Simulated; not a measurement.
# Charge state −1 of C_Si in SiC (F-43m), part 2 of 2

How does the lattice of SiC (F-43m) respond to C_Si at charge −1, and which states lie at the filling edge? The model is a cell of 54 host atoms with 1 Si taken out and 1 C put in.

Plane-wave PAW DFT, r2SCAN; relaxation and single points of a defect supercell at fixed charge in a uniform background.

So far. Step 2 (Relaxing the atoms, r2SCAN): Among the atoms that came to bonding distance: C18–C35 1.70 Å (from 1.89); C30–C35 1.70 Å (from 1.89); C34–C35 1.70 Å (from 1.89).

**3. Single point**

Level of this step: plane-wave PAW DFT, r2SCAN; single point of a charged defect supercell on the structure relaxed with r2SCAN; PAW set soft_1.

This run also reports how far each state near the gap is spread, and the spin density at the nuclei.

qm1_M1.point/input.yaml

```yaml
crystal:
  checkpoint: "../qm1_M1.relax.run"
  host: checkpoint
total_charge: -1
basis:
  ecutwfc: 500
  xc_grid: 2
hamiltonian:
  xc: r2scan
  pseudopotentials: { kind: paw, paw: { folder: soft_1 } }
kpoints:
  mp_grid: { grid: [2, 2, 2], shift: [0.5, 0.5, 0.5] }
magnetization:
  spin_polarized: true
  initial_magnetization: 1
  spin_locking: { lock_magnetization: hard }
scf:
  occupations: { method: fixed }
  max_iter: 80
output:
  forces: true
  eigenvalues: true
  charged_corrections:
    epsilon: 7.06
    static_epsilon: 10.43
    defect_position: [0.333333, 0.666667, 0.666667]
  eigenstates: { localisation: true }
  populations: true
  efg: {}
checkpoint:
  read: "../qm1_M1.relax.run"
  write: "../qm1_M1.point.run"
  compress: false
  write_wavefunctions: false
  write_every: 100000
```

The run is started by

```
$ dft run input.yaml --threads 4 --pin off --max-ram 7536MiB --backend cpu --events-out ev --progress --plain --runs-dir out
```

Numbers of over 12 decimals in the logs are rounded to 6 here.

The log of the run:

```text
[...]
crystal.checkpoint: the structure is that of <dir>, a `relax` run, at its step 5: its result, under r2scan at a charge of -1 e; 54 atoms read, 0 with a starting moment; crystal.structure_sha256 for this input is
[...]
Crystal: 54 atoms, lattice volume = 558.142 Å³
Basis set: ecut = 500 eV, 14163 PW (Γ), exchange–correlation on 144×144×144 points (8 copies of the dense FFT grid, shifted against one another)
Bands: 163, of which v1, the nominal top of the filled ones, is band 109 counted from 1 (108 counted from 0)
Symmetry: 1 space group operations
[...]
k-points: 4 of 8 (time reversal used)
[...]
Stability of the state it starts from, as read at its close in the collinear treatment: not read, because the mixer in use, unlike msr1, does not test its closes by its own steps (another_mixer); its run was given moments
Starting moments: Σ|m| = 1 μB on 54 of 54 sites; this step starts from the density that it was given
[...]
SCF iter   1: F=—  HF=-23662.850326 eV  |F-HF|=—  |Δ(HF+E_count)|=         —  Δρ=1.16e-6 (↑1.16e-6 ↓1.16e-6)  dr2=2.73e-8  dr2_τ=9.31e-11  dr2_m=2.43e-12  M=1.000 μB ∫|m|=1.029 μB  β_m=1.20  ethr=3.98e-11  ⟨swp⟩=3.4  Hψ=3065  notcnv=0
[...]
SCF iter   2: F=-23662.850326 eV  HF=-23662.850326 eV  |F-HF|=2.91e-9  |Δ(HF+E_count)|=   2.46e-9  Δρ=8.70e-7 (↑8.70e-7 ↓8.70e-7)  dr2=1.54e-8  dr2_τ=5.34e-11  dr2_m=3.33e-13  M=1.000 μB ∫|m|=1.029 μB  ethr=1.26e-11  ⟨swp⟩=2.0  Hψ=2204  notcnv=0
SCF 1 converged in 2 iterations: F = -23662.850326 eV  dr2 = 1.54e-8
[...]
this state was not tested for a lower state beside it, because the mixer in use, unlike msr1, does not test its closes by its own steps (another_mixer; see scf.mixing.algorithm and scf.lower_state_search)
SCF converged after 2 iterations
Magnetization: 1.0000 μB (109.0000 up, 108.0000 down)
Absolute magnetization: 1.0332 μB (∫|ρ↑−ρ↓|, with the PAW one-centre terms)
[...]
Per-site moments (μB) at R_I (Å): [(0.00441328, 0.777716), (0.00173786, 0.777857), (0.00449626, 0.777857), [... 51 left out ...]
Free energy (F): -23662.850326 eV
[...]
Internal energy: -23662.850326 eV  (E = F + TS)
E sigma→0 (E₀):  -23662.850326 eV
Fermi energy:    11.706995 (↑ 11.931756, ↓ 9.167872) eV
[...]
--- Forces (eV/Å), atoms counted from 1 ---
  atom   1  Si    -0.00050175     0.00159028    -0.00126796
  atom   2  C     -0.00129390     0.00140805     0.00260112
  [... 15 atoms left out ...]
  atom  18  C      0.00413800     0.00178246     0.00308574
  [... 2 atoms left out ...]
  atom  21  Si     0.00689798     0.00432311    -0.00414892
  [... 8 atoms left out ...]
  atom  30  C      0.00169627     0.00682369     0.00040939
  [... 2 atoms left out ...]
  atom  33  Si     0.00307812     0.00407731    -0.01109712
  atom  34  C     -0.00425038     0.00224290     0.00972995
  atom  35  C     -0.00818173    -0.00528893    -0.00524749
  atom  36  C     -0.00366193     0.00425280     0.00688911
  [... 10 atoms left out ...]
  atom  47  Si     0.00269245    -0.00244869     0.00684947
  [... 3 atoms left out ...]
  atom  51  Si     0.00434293     0.00150586    -0.00571510
  [... 1 atom left out ...]
  atom  53  Si    -0.00549869    -0.00419331    -0.00242633
  [... 1 atom left out ...]
  max |Σ_I F_I| component: 1.64e-3 eV/Å
--- PAW observables at the nuclei: V_zz in 10²¹ V/m², potentials from the cell's mean, atoms counted from 1 ---
  [... 34 lines on atoms farther from the defect left out ...]
  atom  18  C  V_zz =    +2.344242   η = 0.0348   by run symmetry: allowed
            electrostatic potential = -417.396883 V   contact ρ = 865.638769 e/Å³   contact ρ_s (e/Å³): all electrons +0.152758, valence +0.142740
  [... 4 lines on atoms farther from the defect left out ...]
  atom  21  Si V_zz =    +0.725977   η = 0.6744   by run symmetry: allowed
[...]
atom  30  C  V_zz =    +2.345115   η = 0.0343   by run symmetry: allowed
[...]
atom  33  Si V_zz =    -0.715969   η = 0.9682   by run symmetry: allowed
[...]
atom  34  C  V_zz =    +2.344189   η = 0.0345   by run symmetry: allowed
[...]
atom  35  C  V_zz =    +0.022243   η = 0.1290   by run symmetry: allowed
[...]
atom  36  C  V_zz =    +2.380453   η = 0.0013   by run symmetry: allowed
[...]
atom  47  Si V_zz =    +0.726201   η = 0.6760   by run symmetry: allowed
[...]
atom  51  Si V_zz =    +0.724817   η = 0.6911   by run symmetry: allowed
[...]
atom  53  Si V_zz =    +0.819505   η = 0.7150   by run symmetry: allowed
[...]
--- Charged-cell corrections in eV (Makov–Payne, q = -1.000 e, ε = 7.060 of the electrons, 10.430 with the ions) ---
[...]
E_corr1          = +0.357746  (monopole, q²α_M/2εL)
  F Makov-Payne    = n/a  (the rows are of the electrons' constant alone; dft place-levels tells what screens the charge)
[...]
--- Band table (eV; the first three rows and the last of 8) ---
[...]
[... further k-points left out ...]
--- Löwdin populations: 54 sites ---
  site symbol       q [e]    m [muB]
     0     Si      2.9667     0.0244
     1      C      4.9823     0.0068
  [... 15 atoms left out ...]
    17      C      4.7045     0.0075
  [... 2 atoms left out ...]
    20     Si      2.9976     0.0282
  [... 8 atoms left out ...]
    29      C      4.7045     0.0075
  [... 2 atoms left out ...]
    32     Si      2.9961     0.0238
    33      C      4.7044     0.0075
    34      C      3.9106     0.0215
    35      C      4.7064     0.0090
  [... 10 atoms left out ...]
    46     Si      2.9975     0.0282
  [... 3 atoms left out ...]
    50     Si      2.9976     0.0282
  [... 1 atom left out ...]
    52     Si      2.9966     0.0256
  [... 1 atom left out ...]
  spilling = 0.010374 (of n_electrons = 217.000000)
```

Elapsed: 56 s, on 4 threads of Intel Xeon Platinum 8259CL at 2.50GHz (Skylake/Cascade Lake), shared host; peak memory 2.8 GiB; 3.5 min of CPU time.

States next to the filling edge at the first k-point, on the run's own zero (eigenstates.tsv). The participation number counts the atoms that a state is spread over, of 54; bands count from 0.

| spin | band | energy (eV) | occupation | participation | largest share on | share |
| --- | --- | --- | --- | --- | --- | --- |
| down | 102 | 8.415 | 1.00 | 37.2 | C34 | 0.04 |
| down | 103 | 8.525 | 1.00 | 40.2 | C34 | 0.04 |
| down | 104 | 8.624 | 1.00 | 39.8 | C36 | 0.05 |
| down | 105 | 8.624 | 1.00 | 39.8 | C36 | 0.05 |
| down | 106 | 9.167 | 1.00 | 40.2 | C36 | 0.04 |
| down | 107 | 9.168 | 1.00 | 40.2 | C36 | 0.04 |
| down | 108 | 12.053 | 0.00 | 49.0 | C35 | 0.03 |
| down | 109 | 12.120 | 0.00 | 49.8 | Si13 | 0.03 |
| down | 110 | 12.120 | 0.00 | 49.8 | Si33 | 0.03 |
| down | 111 | 12.365 | 0.00 | 36.3 | C35 | 0.08 |
| down | 112 | 12.884 | 0.00 | 50.9 | Si19 | 0.03 |
| up | 103 | 8.506 | 1.00 | 40.2 | C34 | 0.04 |
| up | 104 | 8.616 | 1.00 | 39.8 | C36 | 0.05 |
| up | 105 | 8.616 | 1.00 | 39.8 | C36 | 0.05 |
| up | 106 | 9.158 | 1.00 | 40.2 | C36 | 0.04 |
| up | 107 | 9.159 | 1.00 | 40.2 | C36 | 0.04 |
| up | 108 | 11.932 | 1.00 | 49.2 | C35 | 0.03 |
| up | 109 | 12.023 | 0.00 | 49.8 | Si13 | 0.03 |
| up | 110 | 12.023 | 0.00 | 49.8 | Si33 | 0.03 |
| up | 111 | 12.269 | 0.00 | 36.5 | C35 | 0.08 |
| up | 112 | 12.800 | 0.00 | 51.0 | Si19 | 0.03 |
| up | 113 | 12.800 | 0.00 | 51.0 | Si41 | 0.03 |

Valence electrons by atom (Löwdin), nearest atoms first, with the excess over far atoms of the same element, which can also hold differences between inequivalent host sites (the log counts sites from 0):

| atom | distance from the centre (Å) | electrons | excess |
| --- | --- | --- | --- |
| C35 | 0.00 | 3.911 | -1.065 |
| C34 | 1.70 | 4.704 | -0.271 |
| C36 | 1.70 | 4.706 | -0.269 |
| C30 | 1.70 | 4.704 | -0.271 |
| C18 | 1.70 | 4.705 | -0.271 |
| Si51 | 3.04 | 2.998 | 0.028 |
| Si47 | 3.04 | 2.998 | 0.028 |
| Si53 | 3.04 | 2.997 | 0.027 |

The atoms' spheres hold 0.17 of the 1 μB, none over 0.02 μB.

Contact couplings A = (2/3) μ0 ge μB gN μN ρs / (2S h), for each element's most abundant magnetic isotope:

| atom | isotope | distance from the centre (Å) | contact spin density (e/Å³) | A (MHz) |
| --- | --- | --- | --- | --- |
| C35 | 13C | 0.00 | 0.295 | 49.2 |
| C10 | 13C | 5.66 | 0.226 | 37.7 |
| C36 | 13C | 1.70 | 0.177 | 29.5 |
| C38 | 13C | 5.66 | 0.175 | 29.1 |
| C30 | 13C | 1.70 | 0.153 | 25.5 |
| C34 | 13C | 1.70 | 0.153 | 25.5 |
| C18 | 13C | 1.70 | 0.153 | 25.4 |
| C50 | 13C | 4.74 | 0.149 | 24.9 |
| C42 | 13C | 4.75 | 0.149 | 24.9 |
| C20 | 13C | 4.75 | 0.149 | 24.9 |

From the caveats of place-levels on the r2SCAN run of this state at a 2×2×2 shifted mesh, each cut to its opening words:

- charge −1 (1 μB): it parts from the run at its places by a charge that spreads by about 3.6 Å along one vector (1.3 Å or more is wide), by its potential at epsilon 7.06, taken [...]
- charge −1 (1 μB): a band-filling correction moves a carrier to the host's band edge, which changes its energy by -0.781 eV
- charge −1 (1 μB): its alignment with the host at atomic sites is doubtful: the mean over the far sites moves by -0.1937 eV from their farther parts to their nearer, more than [...]
- charge −1 (1 μB): flagged: stability check not made

**4. What came out**

* charge: −1
* total moment: 1.00 μB, locked in the input
* energy gained in the first finished relaxation of this state as set up: 2.54 eV, from the randomly displaced start
* largest displacement from the ideal sites: 0.19 Å
* neighbours of C35: C 1.70, C 1.70, C 1.70, C 1.70, Si 3.04, Si 3.04, Si 3.04, Si 3.05, Si 3.05, Si 3.05, Si 3.05, Si 3.05, Si 3.05, Si 3.05 Å
* move of C35 off its site: 0.00 Å
* states at the filling edge: highest filled above lowest empty

**Reading.** At charge −1 the cell relaxes by 2.54 eV from its start (a figure that depends in part on that start) in its first finished relaxation; after the last one (r2SCAN) atoms stand up to 0.19 Å from the ideal sites. place-levels (r2SCAN) holds charge −1 at 1 μB, and puts (0/−1) at 1.76 eV (with band filling) (no change of the lowest state) and (−1/−2) at 1.74 eV (with band filling) (no change of the lowest state) above the valence top, with a gap of 1.71 eV. The energy fell by 2.538 eV from the randomly displaced start; against the sites as typed, C34 ends farthest off, by 0.19 Å, once the mean shift is taken out. Against a neutral run at the same places, place-levels reads the difference in charge as wide (3.64 Å where it is widest against the cell, wide from 1.31 Å); the carrier so read can be that of either run. Under r2SCAN at a 2×2×2 shifted mesh, the highest filled level lies above the lowest empty one, over k-points or spin channels, which fixed occupations don't describe. Under r2SCAN at a 2×2×2 shifted mesh, the place-levels run that reads this state adds a band-filling term of -0.78 eV, which it does where it finds carriers beyond a band edge of the host. Under r2SCAN the spin or a carrier reads as spread out; as far as it is, those hyperfine couplings shrink as the cell grows and aren't those of a centre alone. What this leaves open: r2SCAN makes the gap too small and tends to spread out bound carriers.

[Logs are printed without paths, hosts, clocks, repeated set-up lines and the standing remarks that a program may print on its own settings, such as how far it seeks lower states.]

[Hosts, paths, dates, database ids (printed as entryN), source tags and the programs' standing remarks are cut or masked in the printed files.]

[A defect's name tells the site on which it was built; relaxed atoms can leave that site.]

[For some hosts the program warned that the k-mesh of the response run may be too coarse for force constants and the static dielectric constant; such warnings are not shown here.]
